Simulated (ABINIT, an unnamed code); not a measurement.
# SiC (Moissanite 3C): response to strain, field and displacements, part 4 of 4

Aim: elastic and dielectric response of SiC (Moissanite 3C).

ABINIT 10.8.3; DFT LDA, scalar-relativistic, plane waves, PseudoDojo norm-conserving pseudopotentials.

So far, mean static dielectric tensor (ions relaxed, fixed cell): step 7 (modes with the sum rule) 10.2.

## 9. Finite strains in the unnamed code

Finite strains of the cell give the same constants by another road.

This step: DFT LDA, scalar-relativistic, plane waves, PseudoDojo norm-conserving pseudopotentials (unnamed code).

File input.yaml:

```yaml
crystal:
  lattice:
    - [-2.1628607162, 0.0, 2.1628607162]
    - [0.0, 2.1628607162, 2.1628607162]
    - [-2.1628607162, 2.1628607162, 0.0]
  atoms:
    - { symbol: Si, position: [0.0, 0.0, 0.0] }
    - { symbol: C, position: [0.25, 0.25, 0.25] }
kpoints:
  mp_grid: { grid: [12, 12, 12] }
hamiltonian:
  xc: lda
  pseudopotentials: { kind: nc, accuracy: standard }
scf:
  occupations: { method: fixed }
output:
  forces: true
  stress: true
  eigenvalues: true
basis:
  ecutwfc: 1251.724
elastic:
  mode: relaxed_ion
```

Launch:

```console
> dft run input.yaml --threads 4 --pin off --max-ram 8192MiB --backend cpu --events-out ev --progress --plain --runs-dir out
```

Log:

```text
Engine: dft, aarch64-unknown-linux-gnu
Pseudopotentials: kind: nc
Pseudopotential: Si, nc, valence charge 4, recommended cutoff 435.38218 eV (normal), Si.nc.paw (PseudoDojo's, or run here from an input of PseudoDojo's; its table is named by hamiltonian.pseudopotentials.accuracy)
Pseudopotential: C, nc, valence charge 4, recommended cutoff 1115.666836 eV (normal), C.nc.paw (PseudoDojo's, or run here from an input of PseudoDojo's; its table is named by hamiltonian.pseudopotentials.accuracy)
Functional definition: SPW92
  exchange = slater_x
  correlation = pw_c
Crystal: 2 atoms, lattice volume = 20.236 Å³
Basis set: ecut = 1251.724 eV, 2085 PW (Γ)
Bands: 8, of which v1, the nominal top of the filled ones, is band 4 counted from 1 (3 counted from 0)
Symmetry: 24 space group operations
Space group: F-43m (ITA 216), of the structure as read, at distance tolerance 2.7e-5 Å
k-points: 72 of 1728 (time reversal used)
Non-local potential: Si, projectors of the file, l = 0: 2, l = 1: 2, l = 2: 2
Non-local potential: C, projectors of the file, l = 0: 2, l = 1: 2
Initial density: superposition of atomic densities (chi_scale 0.1, normalization cell, long waves kept (reshape's long-wave potential 0.00 eV rms))
Initial wavefunctions: pseudopotential atomic-orbital guess
Functional: x = slater, c = lda
SCF iter   1: F=—  HF=-282.461217 eV  |F-HF|=—  |Δ(HF+E_count)|=         —  Δρ=1.48e-1  dr2=5.29e0  ethr=3.10e-3  ⟨swp⟩=4.6  Hψ=4119  notcnv=0  defer=129
preconditioner: auto → none  [insulator: Δε(μ)=3.441 eV  Ē_g=14.919 eV  n_scr=0 (ndim 8)  ℏωp=23.3 eV  f_vac=0.000  ε∞_Penn≈3.4]
SCF iter   2: F=—  HF=-280.838801 eV  |F-HF|=—  |Δ(HF+E_count)|=    1.62e0  Δρ=5.08e-2  dr2=3.34e-1  ethr=3.10e-3  ⟨swp⟩=3.1  Hψ=1899  notcnv=0  defer=129
SCF iter   3: F=—  HF=-280.744519 eV  |F-HF|=—  |Δ(HF+E_count)|=   9.43e-2  Δρ=1.93e-2  dr2=3.81e-2  ethr=3.10e-3  ⟨swp⟩=2.5  Hψ=1100  notcnv=0  defer=131
SCF iter   4: F=—  HF=-280.735503 eV  |F-HF|=—  |Δ(HF+E_count)|=   9.02e-3  Δρ=1.07e-3  dr2=1.11e-4  ethr=4.76e-4  ⟨swp⟩=2.0  Hψ=683  notcnv=0  defer=135
SCF iter   5: F=—  HF=-280.735547 eV  |F-HF|=—  |Δ(HF+E_count)|=   4.38e-5  Δρ=1.69e-4  dr2=2.26e-6  ethr=1.39e-6  ⟨swp⟩=2.0  Hψ=923  notcnv=0  defer=136
SCF iter   6: F=—  HF=-280.735547 eV  |F-HF|=—  |Δ(HF+E_count)|=   1.90e-7  Δρ=2.22e-5  dr2=5.10e-8  ethr=2.83e-8  ⟨swp⟩=2.0  Hψ=794  notcnv=0  defer=2
SCF iter   7: F=—  HF=-280.735547 eV  |F-HF|=—  |Δ(HF+E_count)|=   3.08e-7  Δρ=2.22e-6  dr2=3.62e-10  ethr=6.38e-10  ⟨swp⟩=1.9  Hψ=790  notcnv=0
SCF iter   8: F=—  HF=-280.735547 eV  |F-HF|=—  |Δ(HF+E_count)|=  1.02e-10  Δρ=1.51e-7  dr2=2.72e-12  ethr=4.52e-12  ⟨swp⟩=2.2  Hψ=861  notcnv=0
SCF iter   9: F=-280.735547 eV  HF=-280.735547 eV  |F-HF|=1.71e-13  |Δ(HF+E_count)|=  5.68e-13  Δρ=2.71e-8  dr2=5.30e-14  ethr=1.00e-12  ⟨swp⟩=6.3  Hψ=3234  notcnv=0
SCF 1 converged in 9 iterations: F = -280.735547 eV  dr2 = 5.30e-14
Crystal: 2 atoms, lattice volume = 20.155 Å³
Basis set: ecut = 1251.724 eV, 2069 PW (Γ)
Symmetry: 8 space group operations
k-points: 163 of 1728 (time reversal used)
Initial density: handed on by an earlier stage of this run
Initial wavefunctions: those handed on with the density
iter 1 solved again at ethr=3.71e-6 eV; its pass at ethr=3.10e-3 eV (dr2=2.97e-4 eV) is discarded
SCF iter   1: F=—  HF=-280.735239 eV  |F-HF|=—  |Δ(HF+E_count)|=         —  Δρ=1.15e-3  dr2=3.06e-4  ethr=3.71e-6  ⟨swp⟩=3.0  Hψ=9912  notcnv=0  defer=321
preconditioner: auto → none  [insulator: Δε(μ)=1.280 eV  Ē_g=14.177 eV  n_scr=0 (ndim 8)  ℏωp=23.4 eV  f_vac=0.000  ε∞_Penn≈3.7]
SCF iter   2: F=—  HF=-280.735145 eV  |F-HF|=—  |Δ(HF+E_count)|=   9.37e-5  Δρ=3.28e-4  dr2=1.74e-5  ethr=3.71e-6  ⟨swp⟩=2.3  Hψ=2087  notcnv=0  defer=285
SCF iter   3: F=—  HF=-280.735140 eV  |F-HF|=—  |Δ(HF+E_count)|=   4.60e-6  Δρ=1.18e-4  dr2=1.98e-6  ethr=2.17e-7  ⟨swp⟩=2.3  Hψ=1926  notcnv=0  defer=3
SCF iter   4: F=—  HF=-280.735140 eV  |F-HF|=—  |Δ(HF+E_count)|=   7.23e-7  Δρ=1.67e-5  dr2=2.71e-8  ethr=2.48e-8  ⟨swp⟩=1.9  Hψ=1744  notcnv=0  defer=1
SCF iter   5: F=—  HF=-280.735140 eV  |F-HF|=—  |Δ(HF+E_count)|=   9.48e-9  Δρ=1.22e-6  dr2=1.83e-10  ethr=3.39e-10  ⟨swp⟩=1.6  Hψ=1516  notcnv=0
SCF iter   6: F=—  HF=-280.735140 eV  |F-HF|=—  |Δ(HF+E_count)|=  1.60e-11  Δρ=1.76e-7  dr2=3.65e-12  ethr=2.28e-12  ⟨swp⟩=2.4  Hψ=1921  notcnv=0
SCF iter   7: F=-280.735140 eV  HF=-280.735140 eV  |F-HF|=1.71e-13  |Δ(HF+E_count)|=  5.12e-13  Δρ=1.15e-8  dr2=9.91e-15  ethr=1.00e-12  ⟨swp⟩=5.1  Hψ=4574  notcnv=0
SCF 2 converged in 7 iterations: F = -280.735140 eV  dr2 = 9.91e-15
Crystal: 2 atoms, lattice volume = 20.317 Å³
iter 1 solved again at ethr=1.53e-10 eV; its pass at ethr=3.10e-3 eV (dr2=1.23e-8 eV) is discarded
SCF iter   1: F=—  HF=-280.735139 eV  |F-HF|=—  |Δ(HF+E_count)|=         —  Δρ=8.55e-6  dr2=1.35e-8  ethr=1.53e-10  ⟨swp⟩=2.7  Hψ=9805  notcnv=0  defer=177
preconditioner: auto → none  [insulator: Δε(μ)=1.293 eV  Ē_g=14.098 eV  n_scr=0 (ndim 8)  ℏωp=23.3 eV  f_vac=0.000  ε∞_Penn≈3.7]
SCF iter   2: F=—  HF=-280.735139 eV  |F-HF|=—  |Δ(HF+E_count)|=   3.30e-9  Δρ=3.15e-6  dr2=1.28e-9  ethr=1.53e-10  ⟨swp⟩=2.6  Hψ=1926  notcnv=0  defer=177
SCF iter   3: F=—  HF=-280.735139 eV  |F-HF|=—  |Δ(HF+E_count)|=  1.48e-10  Δρ=1.41e-6  dr2=2.11e-10  ethr=1.60e-11  ⟨swp⟩=2.0  Hψ=1880  notcnv=0  defer=177
SCF iter   4: F=—  HF=-280.735139 eV  |F-HF|=—  |Δ(HF+E_count)|=  8.64e-12  Δρ=1.50e-7  dr2=1.56e-12  ethr=2.64e-12  ⟨swp⟩=1.4  Hψ=1496  notcnv=0  defer=177
SCF iter   5: F=-280.735139 eV  HF=-280.735139 eV  |F-HF|=0.00e0  |Δ(HF+E_count)|=  7.39e-13  Δρ=1.37e-8  dr2=2.66e-14  ethr=1.00e-12  ⟨swp⟩=5.0  Hψ=4405  notcnv=0
SCF 3 converged in 5 iterations: F = -280.735139 eV  dr2 = 2.66e-14
Crystal: 2 atoms, lattice volume = 20.276 Å³
SCF iter   1: F=—  HF=-280.735445 eV  |F-HF|=—  |Δ(HF+E_count)|=         —  Δρ=8.38e-8  dr2=7.38e-14  ethr=1.00e-12  ⟨swp⟩=6.9  Hψ=9840  notcnv=0  defer=226
preconditioner: auto → none  [insulator: Δε(μ)=1.302 eV  Ē_g=14.118 eV  n_scr=0 (ndim 8)  ℏωp=23.3 eV  f_vac=0.000  ε∞_Penn≈3.7]
SCF iter   2: F=-280.735445 eV  HF=-280.735445 eV  |F-HF|=1.71e-13  |Δ(HF+E_count)|=  2.84e-13  Δρ=4.19e-8  dr2=1.64e-14  ethr=1.00e-12  ⟨swp⟩=4.9  Hψ=4274  notcnv=0
SCF 4 converged in 2 iterations: F = -280.735445 eV  dr2 = 1.64e-14
Crystal: 2 atoms, lattice volume = 20.195 Å³
SCF iter   1: F=—  HF=-280.735445 eV  |F-HF|=—  |Δ(HF+E_count)|=         —  Δρ=7.00e-8  dr2=6.23e-14  ethr=1.00e-12  ⟨swp⟩=8.0  Hψ=10092  notcnv=0  defer=209
preconditioner: auto → none  [insulator: Δε(μ)=1.288 eV  Ē_g=14.156 eV  n_scr=0 (ndim 8)  ℏωp=23.4 eV  f_vac=0.000  ε∞_Penn≈3.7]
[...]
SCF iter   7: F=-280.735290 eV  HF=-280.735290 eV  |F-HF|=1.14e-13  |Δ(HF+E_count)|=  5.68e-14  Δρ=9.62e-9  dr2=1.25e-14  ethr=1.00e-12  ⟨swp⟩=5.0  Hψ=7460  notcnv=0
SCF 8 converged in 7 iterations: F = -280.735290 eV  dr2 = 1.25e-14
relax step   3: F+E_penalty+E_count = -280.73528986 eV  Δ(F+E_penalty+E_count) = -1.245e-5 eV  max|allowed force component| = 1.615e-7 eV/Å  Δτ_max = 0.0006 Å  (7 SCF iters, accepted)
[...]
relax step   1: F+E_penalty+E_count = -280.73547510 eV  Δ(F+E_penalty+E_count) = +0.000e0 eV  max|allowed force component| = 1.732e-2 eV/Å  Δτ_max = 0.0000 Å  (8 SCF iters, accepted)
[...]
relax step   2: F+E_penalty+E_count = -280.73548271 eV  Δ(F+E_penalty+E_count) = -7.611e-6 eV  max|allowed force component| = 5.885e-7 eV/Å  Δτ_max = 0.0004 Å  (6 SCF iters, accepted)
[...]
relax step   1: F+E_penalty+E_count = -280.73547510 eV  Δ(F+E_penalty+E_count) = +0.000e0 eV  max|allowed force component| = 1.732e-2 eV/Å  Δτ_max = 0.0000 Å  (8 SCF iters, accepted)
[...]
relax step   2: F+E_penalty+E_count = -280.73548271 eV  Δ(F+E_penalty+E_count) = -7.611e-6 eV  max|allowed force component| = 1.464e-10 eV/Å  Δτ_max = 0.0004 Å  (6 SCF iters, accepted)
[...]
relax step   1: F+E_penalty+E_count = -280.73525941 eV  Δ(F+E_penalty+E_count) = +0.000e0 eV  max|allowed force component| = 3.464e-2 eV/Å  Δτ_max = 0.0000 Å  (8 SCF iters, accepted)
iter 1 solved again at ethr=1.27e-7 eV; its pass at ethr=3.10e-3 eV (dr2=1.02e-5 eV) is discarded
SCF iter   1: F=—  HF=-280.735294 eV  |F-HF|=—  |Δ(HF+E_count)|=         —  Δρ=2.43e-4  dr2=1.03e-5  ethr=1.27e-7  ⟨swp⟩=2.4  Hψ=16413  notcnv=0  defer=432
SCF iter   2: F=—  HF=-280.735289 eV  |F-HF|=—  |Δ(HF+E_count)|=   4.48e-6  Δρ=7.19e-5  dr2=6.42e-7  ethr=1.27e-7  ⟨swp⟩=2.1  Hψ=3146  notcnv=0
SCF iter   3: F=—  HF=-280.735290 eV  |F-HF|=—  |Δ(HF+E_count)|=   4.60e-7  Δρ=1.54e-5  dr2=1.65e-8  ethr=8.02e-9  ⟨swp⟩=2.2  Hψ=3188  notcnv=0
SCF iter   4: F=—  HF=-280.735290 eV  |F-HF|=—  |Δ(HF+E_count)|=  6.76e-10  Δρ=7.70e-7  dr2=6.42e-11  ethr=2.06e-10  ⟨swp⟩=1.0  Hψ=2241  notcnv=0
SCF iter   5: F=—  HF=-280.735290 eV  |F-HF|=—  |Δ(HF+E_count)|=  3.50e-11  Δρ=3.09e-7  dr2=1.58e-11  ethr=8.02e-13 (applied; sched 1.00e-12)  ⟨swp⟩=2.0  Hψ=3360  notcnv=0
SCF iter   6: F=—  HF=-280.735290 eV  |F-HF|=—  |Δ(HF+E_count)|=  4.49e-12  Δρ=9.65e-8  dr2=3.93e-13  ethr=1.98e-13 (applied; sched 1.00e-12)  ⟨swp⟩=2.4  Hψ=3270  notcnv=0
SCF iter   7: F=-280.735290 eV  HF=-280.735290 eV  |F-HF|=0.00e0  |Δ(HF+E_count)|=  1.14e-13  Δρ=7.27e-9  dr2=4.04e-15  ethr=1.00e-12  ⟨swp⟩=4.3  Hψ=6826  notcnv=0
SCF 17 converged in 7 iterations: F = -280.735290 eV  dr2 = 4.04e-15
relax step   2: F+E_penalty+E_count = -280.73528986 eV  Δ(F+E_penalty+E_count) = -3.045e-5 eV  max|allowed force component| = 1.116e-6 eV/Å  Δτ_max = 0.0009 Å  (7 SCF iters, accepted)
iter 1 solved again at ethr=1.00e-12 eV; its pass at ethr=3.10e-3 eV (dr2=7.91e-15 eV) is discarded
SCF iter   1: F=—  HF=-280.735290 eV  |F-HF|=—  |Δ(HF+E_count)|=         —  Δρ=7.25e-9  dr2=4.06e-15  ethr=1.00e-12  ⟨swp⟩=2.3  Hψ=16638  notcnv=0
SCF iter   2: F=-280.735290 eV  HF=-280.735290 eV  |F-HF|=5.68e-14  |Δ(HF+E_count)|=  5.68e-14  Δρ=3.44e-9  dr2=6.77e-16  ethr=1.00e-12  ⟨swp⟩=4.3  Hψ=6822  notcnv=0
SCF 18 converged in 2 iterations: F = -280.735290 eV  dr2 = 6.77e-16
SCF converged after 9 iterations
Free energy (F): -280.735547 eV
Harris-Foulkes:  -280.735547 eV  (|F-HF|=1.71e-13)
Internal energy: -280.735547 eV  (E = F + TS)
E sigma→0 (E₀):  -280.735547 eV
Fermi energy:    9.533608 eV
--- Per-component energies (eV) ---
  E_band       = 28.856601
  E_kinetic    = 162.526576
  E_local      = -92.290732  (includes V_loc(G=0)·N_el)
  E_nonlocal   = 7.989020
  E_hartree    = 31.222113
  E_xc         = -103.273685
  E_vxc        = -111.812488  (∫ρ·V_xc dr)
  E_ewald      = -286.908839
  E_smearing   = -0.000000  (= −TS)
  E_closure    = -0.000000  (closes the sum)
  Σ components = -280.735547   (vs F -280.735547, Δ=0.00e0)
--- Forces (eV/Å), atoms counted from 1 ---
  atom   1  Si    -0.00000000    -0.00000000     0.00000000
  atom   2  C      0.00000000     0.00000000    -0.00000000
  max |Σ_I F_I| component: 2.78e-17 eV/Å
--- Stress (GPa, compression-positive) ---
       -0.001483      -0.000000       0.000000
       -0.000000      -0.001483       0.000000
        0.000000       0.000000      -0.001483
  P = ⅓ Tr σ = -0.0015 GPa (-0.015 kbar)
--- Band table (eV; the first three rows and the last of 72) ---
  k-point 0: bands = ["-5.9663", "9.5336", "9.5336", "9.5336", "16.0848", "16.8911", "16.8911", "16.8911"]
  k-point 1: bands = ["-5.8277", "8.8125", "9.4374", "9.4374", "16.2625", "17.0684", "17.0684", "17.0843"]
  k-point 2: bands = ["-5.4157", "7.1635", "9.1996", "9.1996", "16.0424", "17.4108", "17.4108", "18.0256"]
  k-point 71: bands = ["-0.5038", "2.4586", "4.4108", "4.7347", "14.7181", "19.0908", "19.1122", "19.2794"]
--- Elastic constants: 2 strain directions × 4 members + reference (group order 24) ---
  dense FFT box of the reference and of every strained cell: 36×36×36
  strains applied: 11, 23; error gains: componentwise 1.00 (the most a stress slope's error grows in a printed constant), spectral 1.73 (1 for all six strains in a standard setting)
  C = ∂σ_k/∂η_j (tension-positive GPa; Voigt order 11 22 33 23 13 12):
       403.368    140.667    140.667      0.000      0.000      0.000
       140.667    403.368    140.667      0.000      0.000      0.000
       140.667    140.667    403.368      0.000      0.000      0.000
        -0.000      0.000      0.000    254.490     -0.000      0.000
         0.000      0.000      0.000      0.000    254.490      0.000
        -0.000      0.000     -0.000      0.000      0.000    254.490
  reference stress σ⁰ (GPa):      0.001      0.001      0.001     -0.000     -0.000      0.000
  C* (energy form; C + prestress term) asymmetry max|C*_kj − C*_jk| = 2.842e-14 GPa — a small one proves nothing (zero by symmetry where the batch's group is 432, −43m or m−3m); a large one is finite-difference/SCF noise where every solve meets its electron count
  moduli (Voigt/Reuss/Hill, GPa): K = 228.23/228.23/228.23   G = 205.23/185.08/195.16   E = 455.61   ν = 0.167
  mechanically stable: yes (min eigenvalue of sym C = 254.49 GPa)
  strain η (Voigt 11):  stress-route row diagonal C_11 = 403.37 GPa, energy-path curvature d²(F+E_count+ΔE)/dδ²/Ω₀ = 403.37 GPa
    cells at ±δ against ±2δ: C31 140.67 and 140.68 GPa, apart by 0.00 % of the column's largest entry
         δ    σ_11 (GPa)             F (eV)   n_scf  n_hpsi   n_pw
    -4.000e-3      -1.6154        -280.7351396       7   24988   2069   relax 0 steps, max|allowed force component| 4.35e-16 eV/Å
    -2.000e-3      -0.8061        -280.7354454       2   15717   2085   relax 0 steps, max|allowed force component| 7.63e-17 eV/Å
     2.000e-3       0.8073        -280.7354448       2   15426   2085   relax 0 steps, max|allowed force component| 4.37e-16 eV/Å
     4.000e-3       1.6114        -280.7351393       5   20824   2085   relax 0 steps, max|allowed force component| 1.04e-17 eV/Å
  strain η (Voigt 23):  stress-route row diagonal C_44 = 254.49 GPa, energy-path curvature d²(F+E_count+ΔE)/dδ²/Ω₀ = 254.49 GPa
    cells at ±δ against ±2δ: C44 254.49 and 254.49 GPa, apart by 0.00 % of the column's largest entry
         δ    σ_23 (GPa)             F (eV)   n_scf  n_hpsi   n_pw
    -4.000e-3      -1.0180        -280.7352899       2   25704   2085   relax 3 steps, max|allowed force component| 1.61e-7 eV/Å
    -2.000e-3      -0.5090        -280.7354827       2   25970   2085   relax 2 steps, max|allowed force component| 5.89e-7 eV/Å
     2.000e-3       0.5090        -280.7354827       2   25978   2085   relax 2 steps, max|allowed force component| 1.46e-10 eV/Å
     4.000e-3       1.0180        -280.7352899       2   25707   2085   relax 2 steps, max|allowed force component| 1.12e-6 eV/Å
```

Run time: 65 s. Hardware: 4 threads of Arm Neoverse V1, shared host; peak memory 0.55 GiB; 4.2 min of CPU time.

Read from the output:

* pressure: -0.001483 GPa

The Voigt bulk modulus by finite strains is 228.2 GPa.

## 10. Side by side

The two runs side by side. Further quantities:

| quantity | ABINIT | unnamed code |
| --- | --- | --- |
| C11 (GPa) | 403.4 | 403.4 |
| C12 (GPa) | 140.7 | 140.7 |
| C13 (GPa) | 140.7 | 140.7 |
| C22 (GPa) | 403.4 | 403.4 |
| C23 (GPa) | 140.7 | 140.7 |
| C33 (GPa) | 403.4 | 403.4 |
| C44 (GPa) | 254.5 | 254.5 |
| C55 (GPa) | 254.5 | 254.5 |
| C66 (GPa) | 254.5 | 254.5 |

## 11. Outcome

```json
{
 "space group after relaxation": "F-43m",
 "volume per atom": "10.1 Å³",
 "highest optical zone-centre mode (no LO-TO term)": "798.0 cm⁻¹",
 "highest mode moved by the LO-TO term": "973.9 cm⁻¹",
 "mean high-frequency dielectric constant": "6.87",
 "largest Born charge in size (third of the trace)": "2.72 e",
 "mean static dielectric constant": "10.2",
 "C11, C33, C44, C12 (relaxed ions)": "403.4, 403.4, 254.5, 140.7 GPa",
 "imaginary optical modes at the zone centre (no q mesh in this session)": "none"
}
```

**Reading.** SiC (Moissanite 3C) has a bulk modulus of 228.2 GPa (Voigt mean, relaxed ions). Its largest piezoelectric constant is 0.042 C/m² in size. At the LDA level the optical modes of SiC (Moissanite 3C) at the zone centre (no LO-TO term) lie at 798 cm⁻¹. Along the directions run, the highest mode that the macroscopic field moves lies at 974 cm⁻¹. Lattice motion raises the mean dielectric constant from 6.87 to 10.23. Letting the ions relax under strain lowers the stiffness by up to 30 GPa. Strain response and finite strains agree within 0.0 % of the largest constant. The Lyddane-Sachs-Teller relation holds: (ωLO/ωTO)² is 1.49 and ε₀/ε∞ is 1.49. These are harmonic frequencies at zero temperature: anharmonic shifts and linewidths and thermal expansion are left out.

Computed beside measured:

| quantity | measured | LDA PseudoDojo norm-conserving, ABINIT |
| --- | --- | --- |
| lattice constant a (Å) | 4.357 | 4.326 (-0.7 %) |
| ε∞ (mean of the tensor) | 6.49 | 6.87 (+5.9 %) |
| Raman mode, TO, upper component of the … (cm⁻¹) | 794.3 | 798 (+0.5 %) |
| infrared mode, TO at Gamma (cm⁻¹) | 797.5 | 798 (+0.1 %) |

Measured values from arxiv:1210.3244 (2012), arxiv:astro-ph/9903031 (1999), pmc:10585298 (2023) and arxiv:0803.1210 (2008).

**Verdict.** The lattice constant a is off by -0.7 %: fair agreement. The ε∞ is off by +5.9 %: good agreement. The Raman mode is off by +0.5 %: good agreement. The infrared mode is off by +0.1 %: good agreement. The grades are ours: good and fair within 0.7 and 1.5 % for the lattice constant a, 7 and 18 % for the ε∞, 3 and 7 % for the Raman mode and 3 and 7 % for the infrared mode. For lattice constants, Raman mode and infrared mode the calculation has a static lattice, without zero-point motion or thermal expansion (measured at up to 292 K).

[Host names and launcher messages were left out of these logs when they were recorded.]

[Logs are printed without paths, hosts, clocks, repeated set-up lines and the standing remarks that a program may print on its own settings, such as how far it seeks lower states.]

[Hosts, paths, dates, database ids (printed as entryN), source tags and the programs' standing remarks are cut or masked in the printed files.]
